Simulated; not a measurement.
# ZnIn2S4 (Fd-3m): how G0W0 depends on its starting point, part 2 of 2

One-shot GW is not self-consistent; how far does the start matter for ZnIn2S4 (Fd-3m)?

G0W0 on several functionals, plane waves, PAW. Known limits of the many-body steps: not at the basis limit; no spin-orbit coupling; coarse k mesh.

So far. Step 2 (G0W0 on LDA): The gap on the mesh goes from 1.12 eV to 2.13 eV, a correction of +1.01 eV. Between the two edge states, bare exchange in place of the xc potential would open the gap by 7.44 eV, and correlation takes back 6.43 eV.

In doubt: masses and optical values from hybrid runs of this build are listed as unsure (steps 3, 4), which bears on the screening that GW takes from such a start.

## Step 3: G0W0 on HSE06

One-shot GW remembers its start. Another functional's orbitals and levels show by how much.

This step: G0W0 on HSE06, plane waves, PAW.

File input.yaml:

```yaml
crystal:
  lattice:
    - [0.0, 5.295, 5.295]
    - [5.295, 0.0, 5.295]
    - [5.295, 5.295, 0.0]
  atoms:
    - { symbol: Zn, position: [0.5, 0.5, 0.5] }
    - { symbol: Zn, position: [0.75, 0.75, 0.75] }
    - { symbol: In, position: [0.125, 0.125, 0.125] }
    - { symbol: In, position: [0.625, 0.125, 0.125] }
    - { symbol: In, position: [0.125, 0.125, 0.625] }
    - { symbol: In, position: [0.125, 0.625, 0.125] }
    - { symbol: S, position: [0.3710358026, 0.3710358026, 0.3710358026] }
    - { symbol: S, position: [0.3631074077, 0.8789641974, 0.8789641974] }
    - { symbol: S, position: [0.3710358026, 0.3710358026, 0.8868925923] }
    - { symbol: S, position: [0.8789641974, 0.3631074077, 0.8789641974] }
    - { symbol: S, position: [0.8868925923, 0.3710358026, 0.3710358026] }
    - { symbol: S, position: [0.8789641974, 0.8789641974, 0.8789641974] }
    - { symbol: S, position: [0.3710358026, 0.8868925923, 0.3710358026] }
    - { symbol: S, position: [0.8789641974, 0.8789641974, 0.3631074077] }
kpoints:
  mp_grid: { grid: [2, 2, 2] }
hamiltonian:
  xc: hse06
scf:
  occupations: { method: fixed }
gw:
  n_empty_bands: 999
  ecut_chi: 130.0
  qp_bands: [v4, c4]
  qp_kpoints: band_edges
  screening: { model: contour_deformation }
```

Run with:

```console
$ dft run input.yaml --threads 3 --pin off --max-ram 92160MiB --backend cuda --events-out ev --progress --plain --runs-dir out --devices 1 --max-vram 13GiB
```

Numbers of over 12 decimals in the logs are rounded to 6 here.

What it wrote:

```text
GPUs: using 1 of 1 available (devices: 1).
[...]
davidson cushion auto → on  (no smearing: the cushion is to keep the highest requested band from converging to the state above it; pin scf.eigensolver.cushion to override)
[...]
GPU FFT provider: cuFFT
GPU libraries: cuBLAS 13.8.2, cuFFT 12.4.0, cuSOLVER 12.3.4
Crystal: 14 atoms, lattice volume = 296.912 Å³
Basis set: ecut = 420 eV, 5817 PW (Γ)
Bands: 76, of which v1, the nominal top of the filled ones, is band 62 counted from 1 (61 counted from 0)
Symmetry: 48 space group operations
[...]
k-points: 3 of 8
[...]
GPU buffer pool allocated for 157464 grid points (all kernels)
[...]
SCF iter   1: F=—  HF=-36254.043544 eV  |F-HF|=—  |Δ(HF+E_count)|=         —  Δρ=1.61e-3  dr2=5.16e-3  ethr=1.77e-3  ⟨swp⟩=11.7  Hψ=1155  notcnv=0
[...]
SCF iter   3: F=-36254.051904 eV  HF=-36254.051716 eV  |F-HF|=1.88e-4  |Δ(HF+E_count)|=   1.28e-4  Δρ=3.55e-4  dr2=1.94e-4  ethr=6.75e-7  ⟨swp⟩=5.3  Hψ=662  notcnv=0  defer=3
SCF 1 stopped early in 3 iterations: F = -36254.051904 eV  dr2 = 1.94e-4
[...]
GPU FFT provider: cuFFT
GPU libraries: cuBLAS 13.8.2, cuFFT 12.4.0, cuSOLVER 12.3.4
[...]
GPU buffer pool allocated for 157464 grid points (all kernels)
[...]
Free energy (F): -36275.092504 eV
Frozen-core exchange: fock
[...]
Internal energy: -36275.092504 eV  (E = F + TS)
E sigma→0 (E₀):  -36275.092504 eV
Fermi energy:    6.039819 eV
[...]
--- Band table (eV) ---
  k-point 0: bands = [... 58 lower, 5.9358, 5.9671, 5.9671, 5.9671, 8.5634, 8.7430, 8.7430, 8.7430, ... 3 higher]
  k-point 1: bands = [... 58 lower, 5.5845, 5.5845, 6.0398, 6.0398, 9.7226, 10.0894, 10.0894, 10.4773, ... 3 higher]
  k-point 2: bands = [... 58 lower, 5.5023, 5.5023, 5.9182, 5.9182, 10.4798, 10.4798, 10.7974, 10.7974, ... 3 higher]
  guard bands above this table: 7 of the run's 76 bands. The solve was not asked for them (output.publish_guard_bands: true or output.eigenvalues: true publishes all)
[...]
0    59      5.9358   -19.4530     2.0858   -17.1455  0.7772     5.7135     5.7141  root
     0    60      5.9671   -18.9429     2.0481   -16.6658  0.7769     5.7375     5.7381  root
     0    61      5.9671   -18.9429     2.0481   -16.6658  0.7769     5.7375     5.7381  root
     0    62      5.9671   -18.9429     2.0481   -16.6658  0.7769     5.7375     5.7381  root
     0    63      8.5634   -10.4372    -4.0386   -14.5744  0.8115     8.6620     8.6619  root
     0    64      8.7430    -9.0362    -3.6412   -12.7247  0.8140     8.7903     8.7903  root
     0    65      8.7430    -9.0362    -3.6412   -12.7247  0.8140     8.7903     8.7903  root
     0    66      8.7430    -9.0362    -3.6412   -12.7247  0.8140     8.7903     8.7903  root
[...]
2    63     10.4798   -10.2951    -4.0789   -14.5019  0.8018    10.6079    10.6077  root
     2    64     10.4798   -10.2951    -4.0789   -14.5019  0.8018    10.6079    10.6077  root
     2    65     10.7974   -10.3948    -4.0881   -14.6350  0.7973    10.9497    10.9494  root
     2    66     10.7974   -10.3948    -4.0881   -14.6350  0.7973    10.9497    10.9494  root
```

Wall time 77 s (1 × NVIDIA H100 80GB HBM3 (shared by 6 runs) with 3 threads of AMD EPYC 7R13 (Zen 3), shared host); peak memory 2.3 GiB.

Numbers from this step:

| Item | Value |
| --- | --- |
| bands summed | 1061 |
| RPA ε∞ on this mesh (eigenvalues) | 6.658, 6.658, 6.658 |
| plane waves in the screening matrix | 965 |
| q-points in the mesh | 8 |
| G0W0 gap on the mesh | 2.844 eV |
| k of the valence top | 0, 0, -0.5 |
| k of the conduction bottom | 0, 0, 0 |
| starting gap on the mesh | 2.524 eV |
| Z at the valence top | 0.7785 |
| Z at the conduction bottom | 0.8115 |
| least direct G0W0 gap on the computed points | 2.924 eV |

Against the run with 2×2×2 mesh, 999 empty bands, screening to 130 eV on LDA, the gap moves by +0.71 eV, while the start moved by +1.40 eV.

## Step 4: G0W0 on PBE0

This step: G0W0 on PBE0, plane waves, PAW.

input.yaml: that of step 3 with these lines changed.

```diff
@@ -23,3 +23,3 @@
 hamiltonian:
-  xc: hse06
+  xc: pbe0
 scf:
```

What it wrote:

```text
GPUs: using 1 of 1 available (devices: 1).
[...]
GPU FFT provider: cuFFT
GPU libraries: cuBLAS 13.8.2, cuFFT 12.4.0, cuSOLVER 12.3.4
Crystal: 14 atoms, lattice volume = 296.912 Å³
Basis set: ecut = 420 eV, 5817 PW (Γ)
Bands: 76, of which v1, the nominal top of the filled ones, is band 62 counted from 1 (61 counted from 0)
Symmetry: 48 space group operations
[...]
k-points: 3 of 8
[...]
0    65      9.0747    -9.0034    -3.5659   -12.3647  0.8266     8.8705     8.8701  root
     0    66      9.0747    -9.0034    -3.5659   -12.3647  0.8266     8.8705     8.8701  root
[...]
2    63     10.8290   -10.2707    -3.9881   -14.1349  0.8152    10.7053    10.7052  root
     2    64     10.8290   -10.2707    -3.9881   -14.1349  0.8152    10.7053    10.7052  root
     2    65     11.1593   -10.3615    -3.9923   -14.2438  0.8113    11.0494    11.0492  root
     2    66     11.1593   -10.3615    -3.9923   -14.2438  0.8113    11.0494    11.0492  root
[key lines of the parts left out:]
Free energy (F): -36274.001876 eV
Fermi energy:    5.664651 eV
```

Wall time 70 s (1 × NVIDIA H100 80GB HBM3 (shared by 6 runs) with 3 threads); peak memory 2.3 GiB.

This step gave:

| Item | Value |
| --- | --- |
| bands summed | 1061 |
| RPA ε∞ on this mesh (eigenvalues) | 5.905, 5.905, 5.905 |
| plane waves in the screening matrix | 965 |
| G0W0 gap on the mesh | 3.041 eV |
| k of the valence top | 0, 0, -0.5 |
| k of the conduction bottom | 0, 0, 0 |
| starting gap on the mesh | 3.216 eV |
| least direct G0W0 gap on the computed points | 3.123 eV |

Against the run with 2×2×2 mesh, 999 empty bands, screening to 130 eV on HSE06, the gap moves by +0.20 eV, while the start moved by +0.69 eV.

## Step 5: The starts together

All on the 2×2×2 mesh with 999 empty bands and screening to 130 eV. Times are wall times on 1 × NVIDIA H100 80GB HBM3 (shared by 6 runs) with 3 threads of AMD EPYC 7R13 (Zen 3), shared host, good to a factor of about two.

```tsv
start	starting gap (eV)	shift (eV)	G0W0 gap (eV)	RPA ε∞ (harmonic mean)	Z (valence, conduction)	time
LDA	1.12	+1.01	2.13	13.05	0.73, 0.77	17 s
HSE06	2.52	+0.32	2.84	6.66	0.78, 0.81	77 s
PBE0	3.22	−0.18	3.04	5.90	0.79, 0.82	70 s
```

How the two edges are built up, in eV (the quasiparticle level is the starting level plus Σx plus Σc less Vxc):

```tsv
run	edge	start	Σx	Σc	Vxc	Z	QP
LDA	valence top	6.46	-19.56	2.24	-16.89	0.73	6.02
LDA	conduction bottom	7.58	-11.10	-4.19	-15.87	0.77	8.15
HSE06	valence top	6.04	-19.44	2.05	-17.17	0.78	5.82
HSE06	conduction bottom	8.56	-10.44	-4.04	-14.57	0.81	8.66
PBE0	valence top	5.66	-19.45	1.94	-17.56	0.79	5.71
PBE0	conduction bottom	8.88	-10.43	-3.96	-14.26	0.82	8.75
```

For a hybrid start, Vxc holds its share of exact exchange.

## Step 6: What came out

```json
{
 "G0W0@LDA": "2.13 eV (start 1.12 eV)",
 "G0W0@HSE06": "2.84 eV (start 2.52 eV)",
 "G0W0@PBE0": "3.04 eV (start 3.22 eV)",
 "known limits": "not at the basis limit; no spin-orbit coupling; coarse k mesh"
}
```

The starting gaps span 2.09 eV and the G0W0 gaps 0.91 eV. Between LDA and PBE0, 0.91 eV of the 2.09 eV survives, 44 %. PBE0 screens less than LDA (ε∞ 5.90 against 13.05). Of the 0.91 eV by which its G0W0 gap is higher, the correlation part gives +0.53 eV, and exchange with the one-particle terms, which follow the orbitals, +0.38 eV. On PBE0 the correction is negative: that start lies above its own G0W0 value. The smallest correction, −0.18 eV, is on PBE0, the start nearest to reproducing itself. Bands and cutoff are finite, so the gap is not at the basis limit. The miss can reach some tenths of an eV and take either sign; the mesh is an error of its own. The 2×2×2 mesh is coarse for this cell (its supercell is 15 Å along the shortest edge). The RPA ε∞ on it, from the LDA start, is 13.05; such meshes misread the long-range screening, most where the gap is narrow. The program warns that the mesh is coarse for exact exchange, which bears on the hybrid start's gap. The many-body steps are scalar-relativistic: spin-orbit coupling is not in them.

[Paths, hosts, dates, memory and timing lines, banners, echoed tables and standing remarks are left out of the program output.]

[Logs are printed without paths, hosts, clocks, repeated set-up lines and the standing remarks that a program may print on its own settings, such as how far it seeks lower states.]

[Runs of the session that timed out or met a known fault of the program may be left out.]

[Cells called generated may have been cut or substituted from an entry of the Crystallography Open Database or the Materials Project.]

[Hosts, paths, dates, database ids (printed as entryN), source tags and the programs' standing remarks are cut or masked in the printed files.]
